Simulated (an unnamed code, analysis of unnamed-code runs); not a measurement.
# Migration in LaOF (R-3m): V_O hop (4.0 Å), charge +2, part 3 of 3

Aim: the barrier of one jump in LaOF (R-3m) at charge +2: V_O hop (4.0 Å). The model is a cell of 36 host atoms with 1 O taken out; O is the atom that moves.

unnamed code; plane-wave PAW DFT, PBEsol; nudged elastic band between two relaxed defect structures at fixed charge in a uniform background.

So far: The starting structure; Relaxation of the start point, charge +2; Relaxation of the end point, charge +2; Nudged elastic band, charge +2.

### Step 4. Nudged elastic band, charge +2 (continued)

Images along the path:

| image | path (Å) | energy (eV) | O15: x, y, z (Å) |
| --- | --- | --- | --- |
| 0 | 0.000 | 0.0000 | -12.037, 2.290, 5.796 |
| 1 | 1.270 | 1.4124 | -11.958, 3.283, 6.102 |
| 2 | 2.541 | 2.4920 | -11.717, 4.396, 6.310 |
| 3 | 3.882 | 1.4181 | -10.873, 5.233, 6.134 |
| 4 | 5.223 | 0.0000 | -9.997, 5.842, 5.828 |

Numbers from this step:

- free energy: -89801.4689 eV
- barrier forward: 2.492 eV
- barrier backward: 2.492 eV
- end less start: -1.85e-5 eV
- hop length: 4.096 Å

Track of the atom that was set to move:

| image | x (Å) | y (Å) | z (Å) | nearest neighbour | distance (Å) |
| --- | --- | --- | --- | --- | --- |
| 0 | -12.04 | 2.29 | 5.796 | La | 2.291 |
| 1 | -11.96 | 3.283 | 6.102 | La | 2.172 |
| 2 | -11.72 | 4.396 | 6.31 | La | 2.273 |
| 3 | -10.87 | 5.233 | 6.134 | La | 2.192 |
| 4 | -9.997 | 5.842 | 5.828 | La | 2.339 |

The band met its tolerance of 0.05 eV/Å after 9 iterations, with image 2 on top (the start counts as 0). O15, which moves farthest between the ends, has 4 La at 2.29 to 2.43 Å nearest at the start and 2 La at 2.27 to 2.60 Å, 1 F at 2.49 Å and 1 O at 2.55 Å at the top. In at least one step between neighbouring images a covalent bond changes partner or an atom goes far. The images sample such a step coarsely, so the top may lie higher.

### Step 5. Single point at the start point, PBEsol, denser k-mesh

Three single points on a mesh of more k-points (start, top, end) test the sampling. The start is shown; top and end are run alike.

This step: plane-wave PAW DFT, PBEsol; single point of a defect supercell on a structure of the PBEsol path.

qp2.start.mesh/input.yaml reads:

```yaml
crystal:
  lattice:
    - [-4.01323028, 6.95111875, 0.0]
    - [-12.03969085, 0.0, 0.0]
    - [-2.00661514, 1.15851979, 6.68937332]
  atoms:
    - { symbol: La, position: [0.13346284, 0.08261094, 0.22394526] }
    - { symbol: La, position: [0.36864353, 0.24700905, 0.78007676] }
[... 5 atom lines left out ...]
    - { symbol: La, position: [0.34644463, 0.59416501, 0.7687565] }
    - { symbol: O, position: [0.18653699, 0.46255005, 0.8681079] }
    - { symbol: O, position: [0.34103837, 0.53470912, 0.11199938] }
[... 1 atom line left out ...]
    - { symbol: F, position: [0.43092833, 0.62587977, 0.3914635] }
    - { symbol: La, position: [0.13052249, 0.75418121, 0.21721973] }
    - { symbol: La, position: [0.37705653, 0.91196813, 0.77179261] }
    - { symbol: O, position: [0.18503865, 0.79368351, 0.86647379] }
[... 9 atom lines left out ...]
    - { symbol: La, position: [0.62338827, 0.41472811, 0.26659063] }
    - { symbol: La, position: [0.88151429, 0.59022081, 0.76527404] }
    - { symbol: O, position: [0.80183979, 0.53488995, 0.11250261] }
    - { symbol: F, position: [0.57882219, 0.38526007, 0.63843178] }
[... 5 atom lines left out ...]
    - { symbol: F, position: [0.57894865, 0.68769627, 0.62825623] }
    - { symbol: F, position: [0.93556176, 0.96163753, 0.37896574] }
total_charge: 2
basis:
  ecutwfc: 420
  xc_grid: 2
hamiltonian:
  xc: pbesol
kpoints:
  mp_grid: { grid: [2, 2, 2], shift: [0.5, 0.5, 0.5] }
scf:
  occupations: { method: fixed }
  max_iter: 100
output:
  forces: true
  eigenvalues: true
checkpoint:
  write: "../qp2.start.mesh.run"
  compress: false
  write_wavefunctions: false
  write_every: 100000
```

The run is started by

```
$ dft run input.yaml --threads 4 --pin off --max-ram 7536MiB --backend cpu --events-out ev --progress --plain --runs-dir out
```

Numbers of over 12 decimals in the logs are rounded to 6 here.

The program printed:

```text
[...]
Crystal: 35 atoms, lattice volume = 559.829 Å³
Basis set: ecut = 420 eV, 10937 PW (Γ), exchange–correlation on 108×162×96 points (8 copies of the dense FFT grid, shifted against one another)
Bands: 175, of which v1, the nominal top of the filled ones, is band 140 counted from 1 (139 counted from 0)
Symmetry: 1 space group operations
[...]
k-points: 4 of 8 (time reversal used)
[...]
SCF iter   1: F=—  HF=-89804.712530 eV  |F-HF|=—  |Δ(HF+E_count)|=         —  Δρ=7.65e-3  dr2=5.18e-1  ethr=1.77e-3  ⟨swp⟩=6.0  Hψ=2549  notcnv=0  defer=132
[...]
SCF iter   3: F=—  HF=-89804.615572 eV  |F-HF|=—  |Δ(HF+E_count)|=   9.37e-3  Δρ=1.49e-3  dr2=4.28e-2  ethr=3.97e-5  ⟨swp⟩=4.2  Hψ=1106  notcnv=0  defer=80
[...]
Internal energy: -89804.619252 eV  (E = F + TS)
E sigma→0 (E₀):  -89804.619252 eV
Fermi energy:    8.260882 eV
[...]
--- Forces (eV/Å), atoms counted from 1 ---
  atom   1  La    -0.13070644    -0.08625299     0.04547227
  atom   2  La     0.07729926     0.01321973    -0.02242108
  [... 5 atoms left out ...]
  atom   8  La     0.09652751     0.08907922    -0.05617236
  [... 1 atom left out ...]
  atom  10  O     -0.00649598     0.01799582     0.05317175
  [... 2 atoms left out ...]
  atom  13  La    -0.08858663    -0.01681150     0.03705221
  atom  14  La     0.12662001     0.05241754    -0.02525937
  atom  15  O     -0.09302843    -0.11199857    -0.02961115
  [... 9 atoms left out ...]
  atom  25  La    -0.07825943    -0.02550469    -0.05143228
  atom  26  La     0.06316870     0.00601095    -0.06996735
  atom  27  O      0.10284752     0.05023683     0.06008677
  atom  28  F      0.02696766     0.01769118     0.00431857
  [... 5 atoms left out ...]
  atom  34  F      0.01359815     0.01629193     0.06300578
  [... 1 atom left out ...]
  max |Σ_I F_I| component: 2.99e-5 eV/Å
--- Band table (eV) ---
[...]
[... further k-points left out ...]
[key lines of the parts left out:]
SCF converged after 11 iterations
Free energy (F): -89804.619252 eV
```

Run time: 13 s. Hardware: 4 threads of Intel Xeon Platinum 8488C (Sapphire Rapids), shared host; peak memory 2.2 GiB.

Read from the output:

```
free energy : -89804.6193 eV
```

### Step 6. Barrier from single points, PBEsol, denser k-mesh

Analysis of the runs above: barrier from PBEsol single points on the PBEsol path.

It gives:

```yaml
barrier_forward: 2.599 eV
barrier_backward: 2.600 eV
end_less_start: -0.001545 eV
```

This gives 2.599 eV against the band's 2.492 eV (backward 2.600 against 2.492 eV), so the sampling matters here.

### Step 7. Single point at the start point, r2SCAN

Three single points with a meta-GGA, at its higher cutoff of 500 eV, show what it does to the barrier on the path found. The start is shown; top and end are run alike.

This step: plane-wave PAW DFT, r2SCAN; single point of a defect supercell on a structure of the PBEsol path.

qp2.start.r2scan/input.yaml, as its differences from qp2.start.mesh/input.yaml of step 5:

```diff
@@ -27,8 +27,8 @@
 basis:
-  ecutwfc: 420
+  ecutwfc: 500
   xc_grid: 2
 hamiltonian:
-  xc: pbesol
+  xc: r2scan
 kpoints:
-  mp_grid: { grid: [2, 2, 2], shift: [0.5, 0.5, 0.5] }
+  mp_grid: { grid: [1, 1, 1] }
 scf:
@@ -40,3 +40,3 @@
 checkpoint:
-  write: "../qp2.start.mesh.run"
+  write: "../qp2.start.r2scan.run"
   compress: false
```

The program printed:

```text
[...]
Crystal: 35 atoms, lattice volume = 559.829 Å³
Basis set: ecut = 500 eV, 14209 PW (Γ), exchange–correlation on 120×180×108 points (8 copies of the dense FFT grid, shifted against one another)
Bands: 175, of which v1, the nominal top of the filled ones, is band 140 counted from 1 (139 counted from 0)
Symmetry: 1 space group operations
[...]
k-points: 1
[...]
SCF iter   1: F=—  HF=-91249.815404 eV  |F-HF|=—  |Δ(HF+E_count)|=         —  Δρ=2.77e-2  dr2=4.19e0  dr2_τ=1.58e0  ethr=1.77e-3  ⟨swp⟩=6.0  Hψ=637  notcnv=0  defer=33
[...]
SCF iter  11: F=-91249.694994 eV  HF=-91249.694994 eV  |F-HF|=4.16e-9  |Δ(HF+E_count)|=   1.56e-8  Δρ=1.01e-6  dr2=7.11e-9  dr2_τ=4.08e-10  ethr=3.57e-11  ⟨swp⟩=27.0  Hψ=1136  notcnv=0
SCF 1 converged in 11 iterations: F = -91249.694994 eV  dr2 = 7.11e-9
[...]
SCF converged after 11 iterations
Free energy (F): -91249.694994 eV
[...]
Internal energy: -91249.694994 eV  (E = F + TS)
E sigma→0 (E₀):  -91249.694994 eV
Fermi energy:    8.071675 eV
[...]
--- Forces (eV/Å), atoms counted from 1 ---
  atom   1  La    -0.03510462    -0.03909941     0.13490080
  atom   2  La    -0.02635627    -0.00882727    -0.14512900
  [... 5 atoms left out ...]
  atom   8  La     0.01950879     0.13988785    -0.07961611
  [... 1 atom left out ...]
  atom  10  O      0.00719425     0.03242916     0.04973108
  [... 2 atoms left out ...]
  atom  13  La    -0.00296253     0.00408686     0.16016788
  atom  14  La     0.05157065     0.01779687    -0.15947867
  atom  15  O     -0.03034632    -0.02188663    -0.06977286
  [... 9 atoms left out ...]
  atom  25  La    -0.00111812     0.00299496     0.00895239
  atom  26  La     0.11274739    -0.06673349    -0.09477530
  atom  27  O      0.04168274     0.00112395     0.03547202
  atom  28  F      0.01437327    -0.00118204     0.00681064
  [... 5 atoms left out ...]
  atom  34  F     -0.00944584    -0.00518198    -0.08003109
  [... 1 atom left out ...]
  max |Σ_I F_I| component: 2.98e-3 eV/Å
--- Band table (eV) ---
[...]
```

Run time: 5.3 s. Hardware: 4 threads; peak memory 1 GiB.

This step gave:

| Property | Result |
| --- | --- |
| free energy | -91249.6950 eV |

### Step 8. Barrier from single points, r2SCAN

Analysis of the runs above: barrier from r2SCAN single points on the PBEsol path.

It gives:

| Quantity | Value |
| --- | --- |
| barrier forward | 2.552 eV |
| barrier backward | 2.552 eV |
| end less start | -3.75e-5 eV |

This gives 2.552 eV against the band's 2.492 eV.

### Step 9. Single point at the top of the path, PBEsol

A single point at the top of the band gives the levels near the gap and the populations there.

This step: plane-wave PAW DFT, PBEsol; single point of a defect supercell on a structure of the PBEsol path.

qp2.top.probe/input.yaml reads:

```yaml
crystal:
  lattice:
    - [-4.01323028, 6.95111875, 0.0]
    - [-12.03969085, 0.0, 0.0]
    - [-2.00661514, 1.15851979, 6.68937332]
  atoms:
    - { symbol: La, position: [0.13852182, 0.08120064, 0.21536966] }
    - { symbol: La, position: [0.35570196, 0.25283315, 0.7757645] }
[... 5 atom lines left out ...]
    - { symbol: La, position: [0.36102322, 0.57584858, 0.78536814] }
[... 1 atom line left out ...]
    - { symbol: O, position: [0.29195994, 0.52820549, 0.14989931] }
[... 1 atom line left out ...]
    - { symbol: F, position: [0.43418999, 0.62062578, 0.40443708] }
    - { symbol: La, position: [0.14640999, 0.74061816, 0.23974759] }
    - { symbol: La, position: [0.3949113, 0.89664913, 0.77744501] }
    - { symbol: O, position: [0.47514685, 0.65762595, 0.94330294] }
[... 1 atom line left out ...]
    - { symbol: F, position: [0.07599414, 0.72007412, 0.62837528] }
[... 7 atom lines left out ...]
    - { symbol: La, position: [0.60877813, 0.42676066, 0.2458739] }
    - { symbol: La, position: [0.85327972, 0.59183013, 0.77881828] }
    - { symbol: O, position: [0.80966327, 0.53496405, 0.13382028] }
    - { symbol: F, position: [0.57774019, 0.38498999, 0.63860237] }
[... 5 atom lines left out ...]
    - { symbol: F, position: [0.56452865, 0.71677039, 0.57579759] }
    - { symbol: F, position: [0.92776406, 0.96851257, 0.37450609] }
total_charge: 2
basis:
  ecutwfc: 420
  xc_grid: 2
hamiltonian:
  xc: pbesol
kpoints:
  mp_grid: { grid: [1, 1, 1] }
scf:
  occupations: { method: fixed }
  max_iter: 100
output:
  forces: true
  eigenvalues: true
  eigenstates: { localisation: true }
  populations: true
  write_density: true
  write_potential: true
  volumetric_format: npy
  elf: true
checkpoint:
  write: "../qp2.top.probe.run"
  compress: false
  write_wavefunctions: false
  write_every: 100000
```

The program printed:

```text
[...]
La: projections on atomic orbitals take those of the free atom [Kr 4d10] 4f0 5s2 5p6 5d1 6s2, of charge +0.00 (hamiltonian.pseudopotentials.projection_atoms); the dataset's partial waves leave at most 1.9e-5 of an orbital's norm unspanned inside its sphere
[...]
Crystal: 35 atoms, lattice volume = 559.829 Å³
Basis set: ecut = 420 eV, 10937 PW (Γ), exchange–correlation on 108×162×96 points (8 copies of the dense FFT grid, shifted against one another)
Bands: 175, of which v1, the nominal top of the filled ones, is band 140 counted from 1 (139 counted from 0)
Symmetry: 1 space group operations
[...]
k-points: 1
[...]
SCF iter   1: F=—  HF=-89801.561820 eV  |F-HF|=—  |Δ(HF+E_count)|=         —  Δρ=8.08e-3  dr2=5.09e-1  ethr=1.77e-3  ⟨swp⟩=6.0  Hψ=639  notcnv=0  defer=33
[...]
atom  14  La    -0.01349787     0.00536698     0.00582825
  atom  15  O      0.03697543    -0.01313300    -0.00459617
  [... 9 atoms left out ...]
  atom  25  La    -0.01457726     0.01356499    -0.00329548
  atom  26  La    -0.00607044    -0.00830247     0.02703348
  [... 1 atom left out ...]
  atom  28  F      0.00270677     0.00032434    -0.00024055
  [... 5 atoms left out ...]
  atom  34  F     -0.00898280    -0.00452970     0.01258993
  [... 1 atom left out ...]
  max |Σ_I F_I| component: 1.75e-4 eV/Å
--- Band table (eV) ---
[...]
--- Löwdin populations: 35 sites ---
  site symbol       q [e]
     0     La      9.9224
     1     La      9.9291
  [... 5 atoms left out ...]
     7     La      9.9503
  [... 1 atom left out ...]
     9      O      6.5052
  [... 1 atom left out ...]
    11      F      7.3571
    12     La      9.9075
    13     La      9.9387
    14      O      6.5621
  [... 9 atoms left out ...]
    24     La      9.9004
    25     La      9.9062
  [... 1 atom left out ...]
    27      F      7.3867
  [... 5 atoms left out ...]
    33      F      7.3750
  [... 1 atom left out ...]
  spilling = 0.002130 (of n_electrons = 280.000000)
[key lines of the parts left out:]
SCF converged after 10 iterations
Free energy (F): -89801.468940 eV
Fermi energy:    9.033434 eV
```

Wall time 3.2 s (4 threads); peak memory 0.75 GiB; 11 s of CPU time.

This step gave:

```yaml
free_energy: -89801.4689 eV
```

From eigenstates.tsv, first k-point; energies on the run's zero. The participation number counts the atoms that a state is spread over, of 35; bands count from 0.

| spin | band | energy (eV) | occupation | participation | largest share on | share |
| --- | --- | --- | --- | --- | --- | --- |
| both | 134 | 7.918 | 2.00 | 6.4 | O22 | 0.34 |
| both | 135 | 8.061 | 2.00 | 5.1 | O33 | 0.40 |
| both | 136 | 8.133 | 2.00 | 12.1 | O33 | 0.18 |
| both | 137 | 8.277 | 2.00 | 8.7 | O15 | 0.26 |
| both | 138 | 8.835 | 2.00 | 3.0 | O15 | 0.56 |
| both | 139 | 9.033 | 2.00 | 2.8 | O15 | 0.53 |
| both | 140 | 11.648 | 0.00 | 15.9 | La8 | 0.16 |
| both | 141 | 12.538 | 0.00 | 16.1 | La26 | 0.10 |
| both | 142 | 12.815 | 0.00 | 17.3 | La20 | 0.12 |
| both | 143 | 12.859 | 0.00 | 19.2 | La19 | 0.12 |
| both | 144 | 12.955 | 0.00 | 19.4 | La8 | 0.13 |

Under PBEsol at the zone centre alone, the highest filled state is spread over 3 of 35 atoms, and the lowest empty one, 2.62 eV above it, is spread over 16 of 35 atoms.

Valence electrons by atom (Löwdin), nearest atoms first, with the excess over far atoms of the same element, which can also hold differences between inequivalent host sites (the log counts sites from 0):

| atom | distance from the centre (Å) | electrons | excess |
| --- | --- | --- | --- |
| O15 | 0.91 | 6.562 | 0.061 |
| La8 | 1.37 | 9.950 | 0.017 |
| F34 | 2.27 | 7.375 | -0.012 |
| O10 | 2.34 | 6.505 | 0.004 |
| La14 | 3.00 | 9.939 | 0.005 |
| La26 | 3.04 | 9.906 | -0.027 |
| La13 | 3.10 | 9.908 | -0.026 |
| La25 | 3.15 | 9.900 | -0.033 |

Electrostatic potential energy in the bc plane at fractional x = 0.439, through the centre, with atoms of F and La and O within 0.45 Å of it. With pseudopotentials it is smooth inside the atoms' cores, unlike the true potential.

Ten even steps from '0' (-35 eV) to '9' (14 eV), each cell a mean:
```
9999999999999999888994005999888999
9999887778999998766787214997545789
9999863236899998621258878986200368
9999851003789998510026899985001037
8999862001589998620005899986102026
8999974102589999752125899997410026
9999987545789999986557899999753357
9999999888899999998888999999987788
9999999999999999999999999999999999
9999999964699999999845899999999999
9999999930059999999500399999999534
5999999950038988889710179999999300
3999889985369987788963489988999510
7998888999999987778999999988899964
9999888999999998788999999998899999
9999988999999999889999999999999999
9999999999999999999999999999999999
9999999999999999999999999999999999
9999999999999999999996349999999999
```
Columns run along b (12.0 Å; values clipped at the 3rd and 97th percentile), rows up along c (7.1 Å). Atoms in or near the plane, at fractional coordinates: F at (0.29, 0.40), F at (0.62, 0.40), La at (0.90, 0.78), O at (0.66, 0.94), F at (0.96, 0.36).

Valence density in the bc plane at fractional x = 0.439, through the centre, with atoms of F and La and O within 0.45 Å of it. It is the smooth field of the valence electrons, not physical close to the nuclei.

Values in units of 1e0 e/Å³, 10 rows by 16 columns, each cell a mean:
```
0.0 0.0 0.2 0.3 0.1 0.0 0.0 0.1 0.4 0.5 3.7 2.3 0.3 0.4 0.4 0.1
0.1 0.1 0.5 1.2 0.7 0.1 0.1 0.4 1.4 1.1 0.8 0.7 0.4 1.4 1.5 0.5
0.2 0.2 0.5 1.5 1.3 0.2 0.2 0.4 1.3 1.5 0.4 0.1 0.2 1.3 1.6 0.9
0.3 0.5 0.2 0.6 0.6 0.2 0.2 0.2 0.4 0.6 0.2 0.2 0.3 0.4 0.9 0.5
0.1 0.2 0.1 0.2 0.6 0.2 0.1 0.1 0.1 0.5 0.3 0.1 0.3 0.1 0.2 0.2
0.4 0.1 0.1 0.8 7.4 2.1 0.1 0.1 0.3 5.0 4.8 0.2 0.1 0.1 0.9 3.5
1.5 0.1 0.1 0.3 3.6 2.0 0.2 0.3 0.2 2.1 3.6 0.3 0.1 0.1 1.1 7.9
0.4 0.2 0.3 0.2 0.1 0.2 0.1 0.4 0.3 0.1 0.2 0.1 0.2 0.2 0.2 0.7
0.0 0.1 0.4 0.3 0.1 0.0 0.1 0.3 0.3 0.1 0.1 0.1 0.2 0.4 0.2 0.1
0.0 0.1 0.3 0.3 0.1 0.0 0.0 0.1 0.2 0.3 1.6 0.6 0.1 0.3 0.2 0.0
```
Columns run along b (12.0 Å), rows up along c (7.1 Å). Atoms in or near the plane, at fractional coordinates: F at (0.29, 0.40), F at (0.62, 0.40), La at (0.90, 0.78), O at (0.66, 0.94), F at (0.96, 0.36).

ELF in the bc plane at fractional x = 0.439, through the centre, with atoms of F and La and O within 0.45 Å of it. It is the smooth field of the valence electrons, not physical close to the nuclei.

Values, 10 rows by 16 columns, each cell a mean:
```
0.03 0.03 0.14 0.23 0.10 0.02 0.02 0.20 0.36 0.38 0.72 0.75 0.22 0.34 0.32 0.06
0.03 0.05 0.58 0.78 0.67 0.09 0.03 0.47 0.83 0.65 0.48 0.60 0.33 0.77 0.71 0.48
0.13 0.17 0.49 0.80 0.84 0.26 0.20 0.28 0.75 0.81 0.36 0.10 0.19 0.72 0.52 0.67
0.31 0.62 0.20 0.53 0.60 0.16 0.33 0.28 0.34 0.57 0.22 0.36 0.44 0.36 0.72 0.47
0.13 0.45 0.14 0.23 0.42 0.18 0.08 0.12 0.12 0.42 0.27 0.22 0.51 0.12 0.15 0.16
0.38 0.04 0.03 0.54 0.69 0.68 0.08 0.07 0.28 0.74 0.72 0.22 0.07 0.06 0.61 0.75
0.65 0.07 0.09 0.25 0.72 0.70 0.13 0.35 0.19 0.61 0.75 0.30 0.07 0.07 0.54 0.68
0.40 0.08 0.16 0.08 0.19 0.23 0.07 0.24 0.19 0.11 0.25 0.07 0.11 0.13 0.13 0.53
0.05 0.16 0.41 0.32 0.08 0.02 0.14 0.34 0.20 0.10 0.27 0.10 0.23 0.45 0.25 0.06
0.02 0.15 0.40 0.41 0.15 0.02 0.11 0.33 0.20 0.35 0.79 0.55 0.16 0.43 0.35 0.08
```
Columns run along b (12.0 Å), rows up along c (7.1 Å). Atoms in or near the plane, at fractional coordinates: F at (0.29, 0.40), F at (0.62, 0.40), La at (0.90, 0.78), O at (0.66, 0.94), F at (0.96, 0.36).

The distance between the highest filled and the lowest empty level goes from 3.75 eV at the start to 2.61 eV at the top.

### Step 10. Results

```yaml
barrier_forward: 2.49 eV (in doubt, see below)
barrier_backward: 2.49 eV
end_less_start: 0.00 eV
hop_length: 4.10 Å
band_iterations_as_the_log_counts_them: 9
barrier_from_single_points_pbesol_denser_k_mesh: 2.60 eV (in doubt, see below)
barrier_from_single_points_r2scan: 2.55 eV (in doubt, see below)
```

In words: The top of the band lies 2.49 eV above the start and 2.49 eV above the end. In at least one step between neighbouring images a covalent bond changes partner or an atom goes far. The images sample such a step coarsely, so the top may lie higher. On the mesh of more k-points the top lies 2.60 eV above the start and 2.60 eV above the end, so the band's own sampling is not converged. In the end relaxations the farther half of the atoms moved by 0.11 Å r.m.s. or more, so the host itself may distort at this sampling, and part of the barrier may belong to that. Across functionals on this path (PBEsol 2.492 and r2SCAN 2.552 eV) the forward values spread by 0.060 eV. The order of the top as a saddle was not checked for all atoms, so a bent path could be lower. No image-charge correction is applied; it largely cancels along a path if the charge stays localised alike. Limits: sampling at the zone centre alone can move energies of charged and open-shell states by tenths of an eV or more in cells of this size; periodic copies of the defect are only 7.1 Å apart; spin–orbit coupling, which can matter with heavy atoms, is left out.

[Logs are printed without paths, hosts, clocks, repeated set-up lines and the standing remarks that a program may print on its own settings, such as how far it seeks lower states.]

[Hosts, paths, dates, database ids (printed as entryN), source tags and the programs' standing remarks are cut or masked in the printed files.]
